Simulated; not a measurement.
# SrSnO3 (Pm-3m): a band-gap study from LDA to G0W0 at the band limit, part 2 of 3

Aim: a best estimate of the quasiparticle gap of SrSnO3 (Pm-3m), with each correction and its cost laid out.

Density functionals, hybrids, G0W0, plane waves, PAW. Known limits of the many-body steps: not at the basis limit; no spin-orbit coupling; coarse k mesh.

So far. Step 5 (HSE06): The gap stands +1.90 eV against LDA. Step 6 (PBE0): The gap stands +2.63 eV against LDA.

The database entry behind the starting cell is an old determination (1946), so it need not match the best structure at ambient conditions.

In doubt: masses and optical values from hybrid runs of this build are listed as unsure (step 11), which bears on the screening that GW takes from such a start.

## (7) Dielectric tensor

The response to a uniform field gives ε∞, a yardstick for the screening that GW builds on its mesh.

This step: dielectric response by perturbation theory, LDA, plane waves, PAW.

input.yaml

```yaml
crystal:
  lattice:
    - [4.0254, 0.0, 0.0]
    - [0.0, 4.0254, 0.0]
    - [0.0, 0.0, 4.0254]
  atoms:
    - { symbol: Sr, position: [0.5, 0.5, 0.5] }
    - { symbol: Sn, position: [0.0, 0.0, 0.0] }
    - { symbol: O, position: [0.5, 0.0, 0.0] }
    - { symbol: O, position: [0.0, 0.5, 0.0] }
    - { symbol: O, position: [0.0, 0.0, 0.5] }
kpoints:
  mp_grid: { grid: [6, 6, 6] }
hamiltonian:
  xc: lda
scf:
  occupations: { method: fixed }
dielectric: {}
```

Command:

```console
> dft run input.yaml --threads 3 --pin off --max-ram 92160MiB --backend cuda --events-out ev --progress --plain --runs-dir out --devices 1 --max-vram 13GiB  # rebuilt from the run's record
```

Numbers of over 12 decimals in the logs are rounded to 6 here.

The log of the run:

```text
GPUs: using 1 of 1 available (devices: 1).
[...]
GPU FFT provider: cuFFT
GPU libraries: cuBLAS 13.8.2, cuFFT 12.4.0, cuSOLVER 12.3.4
Crystal: 5 atoms, lattice volume = 65.227 Å³
Basis set: ecut = 420 eV, 1309 PW (Γ), exchange–correlation on 54×54×54 points (8 copies of the dense FFT grid, shifted against one another)
Bands: 26, of which v1, the nominal top of the filled ones, is band 21 counted from 1 (20 counted from 0)
Symmetry: 48 space group operations
k-points: 40 of 216 (irreducible under 8 space group operations, time reversal used)
[...]
GPU buffer pool allocated for 19683 grid points (all kernels)
[...]
SCF iter   1: F=—  HF=-10993.609279 eV  |F-HF|=—  |Δ(HF+E_count)|=         —  Δρ=1.76e-2  dr2=1.75e-1  ethr=1.77e-3  ⟨swp⟩=5.4  Hψ=4942  notcnv=0  defer=77
[...]
SCF iter   8: F=-10993.559863 eV  HF=-10993.559863 eV  |F-HF|=1.82e-11  |Δ(HF+E_count)|=  9.02e-10  Δρ=2.67e-7  dr2=5.05e-11  ethr=1.00e-12  ⟨swp⟩=9.7  Hψ=5417  notcnv=0
SCF 1 converged in 8 iterations: F = -10993.559863 eV  dr2 = 5.05e-11
[...]
the response reads at least the filled bands of the reference SCF and the lowest empty band at each k-point, and that SCF's band table does not vouch for those bands. The notice of the band table in this run's record says why
[...]
DFPT response loops at Γ: preconditioner auto → none (the input reference at scf.mixing.eps_inf says where Resta's filter doesn't serve); β = 0.50; Broyden in place of MSR1
[...]
SCF 1 converged in 4 iterations: F = -10993.561469 eV  dr2 = 5.46e-9
[...]
SCF converged after 8 iterations
Free energy (F): -10993.559863 eV
[...]
Internal energy: -10993.559863 eV  (E = F + TS)
E sigma→0 (E₀):  -10993.559863 eV
Fermi energy:    9.537719 eV
[...]
--- Band table (eV; the first three rows and the last of 40) ---
  k-point 0: bands = [... 17 lower, 8.4027, 8.6751, 8.6751, 8.6751, 11.1612, 14.6622, 14.6622, 15.4190, ... 1 higher]
  k-point 1: bands = [... 17 lower, 8.3180, 8.3180, 8.6053, 8.6053, 12.1319, 15.0555, 15.0994, 15.9825, ... 1 higher]
  k-point 2: bands = [... 17 lower, 8.2050, 8.2050, 8.4311, 8.4311, 13.9894, 15.9115, 15.9787, 17.0044, ... 1 higher]
  k-point 39: bands = [... 17 lower, 8.9329, 9.5377, 9.5377, 9.5377, 15.0931, 15.0931, 15.0931, 18.3783, ... 1 higher]
--- Dielectric response (ions clamped): 3 representative field directions + reference, inside a basis on a mesh of 216 k-points (Σ response iterations 18) ---
  ε∞ (high-frequency dielectric tensor):
        4.241333     0.000000     0.000000
        0.000000     4.241333     0.000000
        0.000000     0.000000     4.241333
  Born effective charges Z* (e; rows j = field, columns β = displacement):
    site 0:
         2.58262    0.00000    0.00000
        -0.00000    2.58262    0.00000
        -0.00000    0.00000    2.58262
    site 1:
         4.25023    0.00000    0.00000
        -0.00000    4.25023    0.00000
[...]
site 2:
[...]
site 3:
[...]
0.00000    0.00000   -1.78374
    site 4:
        -1.78374    0.00000   -0.00000
        -0.00000   -1.78374    0.00000
        -0.00000    0.00000   -3.26538
  Z* charge neutrality: 2.262e-3 e pre-enforcement
  solved inside a basis spanned on kpoints, on 6×6×6 k-points, its susceptibility summed on 10×10×10: ε∞ is read to err by 1.2e-2, Z* by 2.1e-2 e (field_mesh: kpoints solves on kpoints); Z* is corrected for what the basis lacks
```

The job ended after 10 s (1 × NVIDIA H100 80GB HBM3 (shared by 6 runs) with 3 threads of AMD EPYC 7R13 (Zen 3), shared host; peak memory 1.2 GiB; 20 s of CPU time).

This step gave:

```yaml
stated_error_of_eps_infinity: 0.012
```

One over ε∞ averages 0.24, near the quarter of exact exchange in PBE0.

High-frequency dielectric tensor:

```
4.24 0.00 0.00
0.00 4.24 0.00
0.00 0.00 4.24
```

## (8) G0W0, 4×4×4 mesh, 84 empty bands, screening to 69 eV

G0W0 replaces the xc potential by the self-energy, built once from these orbitals. Only a window of levels is corrected, while the sums run over the empty bands that the input names.

This step: G0W0 on LDA, plane waves, PAW.

input.yaml, the sections that differ from step 7:

```yaml
kpoints:
  mp_grid: { grid: [4, 4, 4] }
gw:
  n_empty_bands: 84
  ecut_chi: 69
  qp_bands: [v2, c2]
  qp_kpoints: band_edges
  screening: { model: contour_deformation }
# crystal, hamiltonian, scf: as in step 7
# dielectric: removed
```

The log of the run:

```text
GPUs: using 1 of 1 available (devices: 1).
[...]
GPU FFT provider: cuFFT
GPU libraries: cuBLAS 13.8.2, cuFFT 12.4.0, cuSOLVER 12.3.4
Crystal: 5 atoms, lattice volume = 65.227 Å³
Basis set: ecut = 420 eV, 1309 PW (Γ)
Bands: 26, of which v1, the nominal top of the filled ones, is band 21 counted from 1 (20 counted from 0)
Symmetry: 48 space group operations
[...]
k-points: 10 of 64
[...]
5    23     17.2688    -8.4947    -4.5792   -14.8786  0.8149    19.1389    19.0735  root
[...]
9    20      9.5386   -26.3621     5.0211   -20.9779  0.7640     9.1737     9.1756  root
     9    21      9.5386   -26.3621     5.0211   -20.9779  0.7640     9.1737     9.1756  root
     9    22     15.0931    -8.5201    -4.2207   -14.2287  0.8345    16.6121    16.5810  root
     9    23     15.0931    -8.5201    -4.2207   -14.2287  0.8345    16.6121    16.5810  root
[key lines of the parts left out:]
SCF converged after 6 iterations
Free energy (F): -10993.558023 eV
Fermi energy:    9.538639 eV
```

It took 7.9 s on 1 × NVIDIA H100 80GB HBM3 (shared by 6 runs) with 3 threads; peak memory 1 GiB.

Numbers from this step:

```yaml
bands_summed: 105
rpa_eps_infinity_on_this_mesh_eigenvalues: 4.321, 4.321, 4.321
plane_waves_in_the_screening_matrix: 81
g0w0_gap_on_the_mesh: 3.482 eV
k_of_the_valence_top: -0.5, -0.5, -0.5
k_of_the_conduction_bottom: 0, 0, 0
starting_gap_on_the_mesh: 1.622 eV
least_direct_g0w0_gap_on_the_computed_points: 4.328 eV
```

The gap on the mesh goes from 1.62 eV to 3.48 eV, a correction of +1.86 eV. Between the two edge states, bare exchange in place of the xc potential would open the gap by 10.39 eV, and correlation takes back 8.53 eV.

## (9) G0W0, 4×4×4 mesh, 240 empty bands, screening to 138 eV

Bands and screening cutoff are moved together, since each hides the error of the other.

input.yaml, as its differences from that of step 8:

```diff
@@ -18,4 +18,4 @@
 gw:
-  n_empty_bands: 84
-  ecut_chi: 69
+  n_empty_bands: 240
+  ecut_chi: 138
   qp_bands: [v2, c2]
```

The log of the run:

```text
GPUs: using 1 of 1 available (devices: 1).
[...]
GPU FFT provider: cuFFT
GPU libraries: cuBLAS 13.8.2, cuFFT 12.4.0, cuSOLVER 12.3.4
Crystal: 5 atoms, lattice volume = 65.227 Å³
Basis set: ecut = 420 eV, 1309 PW (Γ)
Bands: 26, of which v1, the nominal top of the filled ones, is band 21 counted from 1 (20 counted from 0)
Symmetry: 48 space group operations
[...]
k-points: 10 of 64
[...]
5    23     17.2688    -8.4947    -4.8646   -14.8786  0.8128    18.8284    18.7881  root
[...]
9    20      9.5386   -26.3621     4.6789   -20.9779  0.7579     8.8261     8.8334  root
     9    21      9.5386   -26.3621     4.6789   -20.9779  0.7579     8.8261     8.8334  root
     9    22     15.0931    -8.5201    -4.4706   -14.2287  0.8318    16.3503    16.3310  root
     9    23     15.0931    -8.5201    -4.4706   -14.2287  0.8318    16.3503    16.3310  root
[key lines of the parts left out:]
SCF converged after 6 iterations
Free energy (F): -10993.558023 eV
Fermi energy:    9.538639 eV
```

Wall time 11 s (1 × NVIDIA H100 80GB HBM3 (shared by 6 runs) with 3 threads); peak memory 1.2 GiB; 12 s of CPU time.

Numbers from this step:

| Item | Value |
| --- | --- |
| bands summed | 261 |
| RPA ε∞ on this mesh (eigenvalues) | 4.259, 4.259, 4.259 |
| plane waves in the screening matrix | 251 |
| G0W0 gap on the mesh | 3.453 eV |
| k of the valence top | -0.5, -0.5, -0.5 |
| k of the conduction bottom | 0, 0, 0 |
| starting gap on the mesh | 1.622 eV |
| least direct G0W0 gap on the computed points | 4.312 eV |

Against the run with 4×4×4 mesh, 84 empty bands, screening to 69 eV, the gap moves by −0.03 eV.

## (10) G0W0, 4×4×4 mesh, 516 empty bands, screening to 230 eV

input.yaml, as its differences from that of step 9:

```diff
@@ -18,4 +18,4 @@
 gw:
-  n_empty_bands: 240
-  ecut_chi: 138
+  n_empty_bands: 516
+  ecut_chi: 230.0
   qp_bands: [v2, c2]
```

The log of the run:

```text
GPUs: using 1 of 1 available (devices: 1).
[...]
GPU FFT provider: cuFFT
GPU libraries: cuBLAS 13.8.2, cuFFT 12.4.0, cuSOLVER 12.3.4
Crystal: 5 atoms, lattice volume = 65.227 Å³
Basis set: ecut = 420 eV, 1309 PW (Γ)
Bands: 26, of which v1, the nominal top of the filled ones, is band 21 counted from 1 (20 counted from 0)
Symmetry: 48 space group operations
[...]
k-points: 10 of 64
[...]
GPU buffer pool allocated for 19683 grid points (all kernels)
[...]
SCF iter   1: F=—  HF=-10993.607200 eV  |F-HF|=—  |Δ(HF+E_count)|=         —  Δρ=1.74e-2  dr2=1.70e-1  ethr=1.77e-3  ⟨swp⟩=5.2  Hψ=1230  notcnv=0  defer=21
[...]
SCF iter   6: F=-10993.558023 eV  HF=-10993.558023 eV  |F-HF|=3.90e-8  |Δ(HF+E_count)|=   1.10e-7  Δρ=9.77e-6  dr2=7.56e-8  ethr=2.38e-10  ⟨swp⟩=9.5  Hψ=1297  notcnv=0
SCF 1 converged in 6 iterations: F = -10993.558023 eV  dr2 = 7.56e-8
[...]
G₀W₀ screening: q 1/10
[... further progress lines ...]
SCF converged after 6 iterations
Free energy (F): -10993.558023 eV
[...]
Internal energy: -10993.558023 eV  (E = F + TS)
E sigma→0 (E₀):  -10993.558023 eV
Fermi energy:    9.538639 eV
[...]
--- Band table (eV; the first three rows and the last of 10) ---
  k-point 0: bands = [... 17 lower, 8.4035, 8.6760, 8.6760, 8.6760, 11.1609, 14.6624, 14.6624, 15.4191, ... 1 higher]
  k-point 1: bands = [... 17 lower, 8.2509, 8.2509, 8.5267, 8.5267, 13.0315, 15.4714, 15.5361, 16.6429, ... 1 higher]
  k-point 2: bands = [... 17 lower, 8.2232, 8.2232, 8.2817, 8.2817, 15.1553, 16.3590, 16.4361, 17.1009, ... 1 higher]
  k-point 9: bands = [... 17 lower, 8.9337, 9.5386, 9.5386, 9.5386, 15.0931, 15.0931, 15.0931, 18.3784, ... 1 higher]
[...]
0    20      8.6760   -25.8473     4.3075   -20.6029  0.7539     7.7248     7.7391  root
     0    21      8.6760   -25.8473     4.3075   -20.6029  0.7539     7.7248     7.7391  root
     0    22     11.1609   -14.6987    -4.0881   -19.7025  0.8234    12.0836    12.0765  root
     0    23     14.6624    -6.2013    -4.5016   -11.7928  0.8389    15.7666    15.7523  root
     5    20      8.9174   -27.7584     3.5632   -23.3890  0.7677     8.1025     8.1113  root
     5    21      9.4628   -26.1751     4.4263   -20.7931  0.7549     8.4928     8.5071  root
     5    22     16.6481   -10.6217    -5.0565   -17.0173  0.8007    18.0166    17.9873  root
     5    23     17.2688    -8.4947    -5.0111   -14.8786  0.8120    18.6725    18.6416  root
     6    20      8.8807   -25.9331     4.2720   -20.7220  0.7556     7.9275     7.9416  root
     6    21      8.9368   -25.7830     4.5538   -20.2246  0.7522     7.9152     7.9321  root
     6    22     14.6401   -13.9873    -4.6199   -19.7470  0.8051    15.7963    15.7798  root
     6    23     16.4060    -7.5824    -4.8116   -13.6394  0.8254    17.6734    17.6513  root
     7    20      8.8073   -25.6733     4.3300   -20.3879  0.7547     7.8369     7.8519  root
     7    21      9.1066   -25.8450     4.4875   -20.3686  0.7536     8.1017     8.1177  root
     7    22     15.8362   -12.6702    -4.8530   -18.7251  0.8012    17.0597    17.0381  root
     7    23     16.4928    -9.0410    -4.7377   -15.0073  0.8191    17.7424    17.7213  root
     8    20      8.9255   -27.7792     3.5661   -23.4081  0.7676     8.1117     8.1205  root
     8    21      9.5003   -26.2663     4.4305   -20.8837  0.7549     8.5340     8.5482  root
     8    22     15.8653    -9.6192    -4.7309   -15.5696  0.8173    17.1050    17.0848  root
     8    23     16.1907    -9.5035    -4.6684   -15.3567  0.8199    17.3944    17.3755  root
     9    20      9.5386   -26.3621     4.4354   -20.9779  0.7549     8.5760     8.5900  root
     9    21      9.5386   -26.3621     4.4354   -20.9779  0.7549     8.5760     8.5900  root
     9    22     15.0931    -8.5201    -4.5878   -14.2287  0.8308    16.2289    16.2139  root
     9    23     15.0931    -8.5201    -4.5878   -14.2287  0.8308    16.2289    16.2139  root
```

Elapsed: 16 s, on 1 × NVIDIA H100 80GB HBM3 (shared by 6 runs) with 3 threads; peak memory 1.7 GiB; 21 s of CPU time.

This step gave:

| Property | Result |
| --- | --- |
| bands summed | 537 |
| RPA ε∞ on this mesh (eigenvalues) | 4.238, 4.238, 4.238 |
| plane waves in the screening matrix | 485 |
| q-points in the mesh | 64 |
| G0W0 gap on the mesh | 3.487 eV |
| k of the valence top | -0.5, -0.5, -0.5 |
| k of the conduction bottom | 0, 0, 0 |
| starting gap on the mesh | 1.622 eV |
| Z at the valence top | 0.7549 |
| Z at the conduction bottom | 0.8234 |
| least direct G0W0 gap on the computed points | 4.337 eV |

Against the run with 4×4×4 mesh, 240 empty bands, screening to 138 eV, the gap moves by +0.03 eV.

Limits: finite bands, cutoff and mesh; no spin-orbit coupling; coarse k mesh. v1 is the top filled band, c1 the lowest empty one. The levels before and after the correction (eV, zero at the valence-band top of each column):

```tsv
	conduction bottom	valence top
Kohn-Sham	1.62	0.00
G0W0	3.49	0.00
```

```tsv
	level	occupation	energy (eV)
Kohn-Sham	Γ v2-v1	2	-0.863
Kohn-Sham	Γ c1	0	1.622
Kohn-Sham	Γ c2	0	5.124
Kohn-Sham	(-0.5 -0.5 -0.5) v2-v1	2	0.000
Kohn-Sham	(-0.5 -0.5 -0.5) c1-c2	0	5.554
G0W0	Γ v2-v1	2	-0.851
G0W0	Γ c1	0	3.487
G0W0	Γ c2	0	7.162
G0W0	(-0.5 -0.5 -0.5) v2-v1	2	0.000
G0W0	(-0.5 -0.5 -0.5) c1-c2	0	7.624
```

The parts of the quasiparticle energy at the two band edges (eV; QP = start + Σx + Σc − Vxc):

```tsv
run	edge	start	Σx	Σc	Vxc	Z	QP
105 bands	valence top	9.54	-26.36	5.02	-20.98	0.76	9.18
105 bands	conduction bottom	11.16	-14.70	-3.51	-19.70	0.83	12.66
261 bands	valence top	9.54	-26.36	4.68	-20.98	0.76	8.83
261 bands	conduction bottom	11.16	-14.70	-3.88	-19.70	0.83	12.29
537 bands	valence top	9.54	-26.36	4.44	-20.98	0.75	8.59
537 bands	conduction bottom	11.16	-14.70	-4.09	-19.70	0.82	12.08
```

## (11) G0W0@HSE06, 4×4×4 mesh, 516 empty bands, screening to 230 eV

The same correction from a different start measures what one shot leaves open.

This step: G0W0 on HSE06, plane waves, PAW.

input.yaml, as its differences from that of step 10:

```diff
@@ -14,3 +14,3 @@
 hamiltonian:
-  xc: lda
+  xc: hse06
 scf:
```

The log of the run:

```text
GPUs: using 1 of 1 available (devices: 1).
[...]
GPU FFT provider: cuFFT
GPU libraries: cuBLAS 13.8.2, cuFFT 12.4.0, cuSOLVER 12.3.4
Crystal: 5 atoms, lattice volume = 65.227 Å³
Basis set: ecut = 420 eV, 1309 PW (Γ)
Bands: 26, of which v1, the nominal top of the filled ones, is band 21 counted from 1 (20 counted from 0)
Symmetry: 48 space group operations
[...]
k-points: 10 of 64
[...]
3    22     15.2749   -14.2438    -4.1946   -19.0330  0.8394    15.8713    15.8694  root
     3    23     17.0448    -7.1370    -4.2293   -11.9824  0.8589    17.6633    17.6609  root
[...]
9    20      8.7328   -26.4499     3.9676   -22.0864  0.7945     8.3356     8.3369  root
     9    21      8.7328   -26.4499     3.9676   -22.0864  0.7945     8.3356     8.3369  root
     9    22     16.1613    -8.1439    -4.2098   -12.9251  0.8611    16.7344    16.7326  root
     9    23     16.1613    -8.1439    -4.2098   -12.9251  0.8611    16.7344    16.7326  root
[key lines of the parts left out:]
Free energy (F): -11280.342701 eV
Fermi energy:    8.732791 eV
```

Wall time 42 s (1 × NVIDIA H100 80GB HBM3 (shared by 6 runs) with 3 threads); peak memory 1.8 GiB; 49 s of CPU time.

Numbers from this step:

```yaml
bands_summed: 537
rpa_eps_infinity_on_this_mesh_eigenvalues: 3.254, 3.254, 3.254
plane_waves_in_the_screening_matrix: 485
g0w0_gap_on_the_mesh: 4.368 eV
k_of_the_valence_top: -0.5, -0.5, -0.5
k_of_the_conduction_bottom: 0, 0, 0
starting_gap_on_the_mesh: 3.525 eV
least_direct_g0w0_gap_on_the_computed_points: 5.229 eV
```

Against the run with 4×4×4 mesh, 516 empty bands, screening to 230 eV on LDA, the gap moves by +0.88 eV, while the start moved by +1.90 eV.

## (12) G0W0@LDA, 4×4×4 mesh, 516 empty bands, screening to 230 eV, plasmon pole

A plasmon pole stands in for the full frequency dependence of the screening; this run shows what that costs in accuracy.

This step: G0W0 on LDA, plane waves, PAW.

input.yaml, as its differences from that of step 11:

```diff
@@ -14,3 +14,3 @@
 hamiltonian:
-  xc: hse06
+  xc: lda
 scf:
@@ -22,2 +22,2 @@
   qp_kpoints: band_edges
-  screening: { model: contour_deformation }
+  screening: { model: godby_needs }
```

The log of the run:

```text
GPUs: using 1 of 1 available (devices: 1).
[...]
GPU FFT provider: cuFFT
GPU libraries: cuBLAS 13.8.2, cuFFT 12.4.0, cuSOLVER 12.3.4
Crystal: 5 atoms, lattice volume = 65.227 Å³
Basis set: ecut = 420 eV, 1309 PW (Γ)
Bands: 26, of which v1, the nominal top of the filled ones, is band 21 counted from 1 (20 counted from 0)
Symmetry: 48 space group operations
[...]
k-points: 10 of 64
[...]
5    23     17.2688    -8.4947    -4.8868   -14.8786  0.8476    18.7888    18.7659  root
[...]
9    20      9.5386   -26.3621     4.5615   -20.9779  0.7827     8.7124     8.7160  root
     9    21      9.5386   -26.3621     4.5615   -20.9779  0.7827     8.7124     8.7160  root
     9    22     15.0931    -8.5201    -4.5241   -14.2287  0.8498    16.2830    16.2776  root
     9    23     15.0931    -8.5201    -4.5241   -14.2287  0.8498    16.2830    16.2776  root
[key lines of the parts left out:]
SCF converged after 6 iterations
Free energy (F): -10993.558023 eV
Fermi energy:    9.538639 eV
```

It took 13 s on 1 × NVIDIA H100 80GB HBM3 (shared by 6 runs) with 3 threads; peak memory 2.2 GiB.

This step gave:

```yaml
bands_summed: 537
plasmon_pole_fit_frequency: 29.80 eV
rpa_eps_infinity_on_this_mesh_eigenvalues: 4.238, 4.238, 4.238
plane_waves_in_the_screening_matrix: 485
g0w0_gap_on_the_mesh: 3.477 eV
k_of_the_valence_top: -0.5, -0.5, -0.5
k_of_the_conduction_bottom: 0, 0, 0
starting_gap_on_the_mesh: 1.622 eV
least_direct_g0w0_gap_on_the_computed_points: 4.354 eV
```

Against the run with 4×4×4 mesh, 516 empty bands, screening to 230 eV, the gap moves by −0.010 eV.

(Part 2 of 3 ends here.)

[Paths, hosts, dates, memory and timing lines, banners, echoed tables and standing remarks are left out of the program output.]

[Logs are printed without paths, hosts, clocks, repeated set-up lines and the standing remarks that a program may print on its own settings, such as how far it seeks lower states.]

[Runs of the session that timed out or met a known fault of the program may be left out.]

[Cells called generated may have been cut or substituted from an entry of the Crystallography Open Database or the Materials Project.]

[Hosts, paths, dates, database ids (printed as entryN), source tags and the programs' standing remarks are cut or masked in the printed files.]
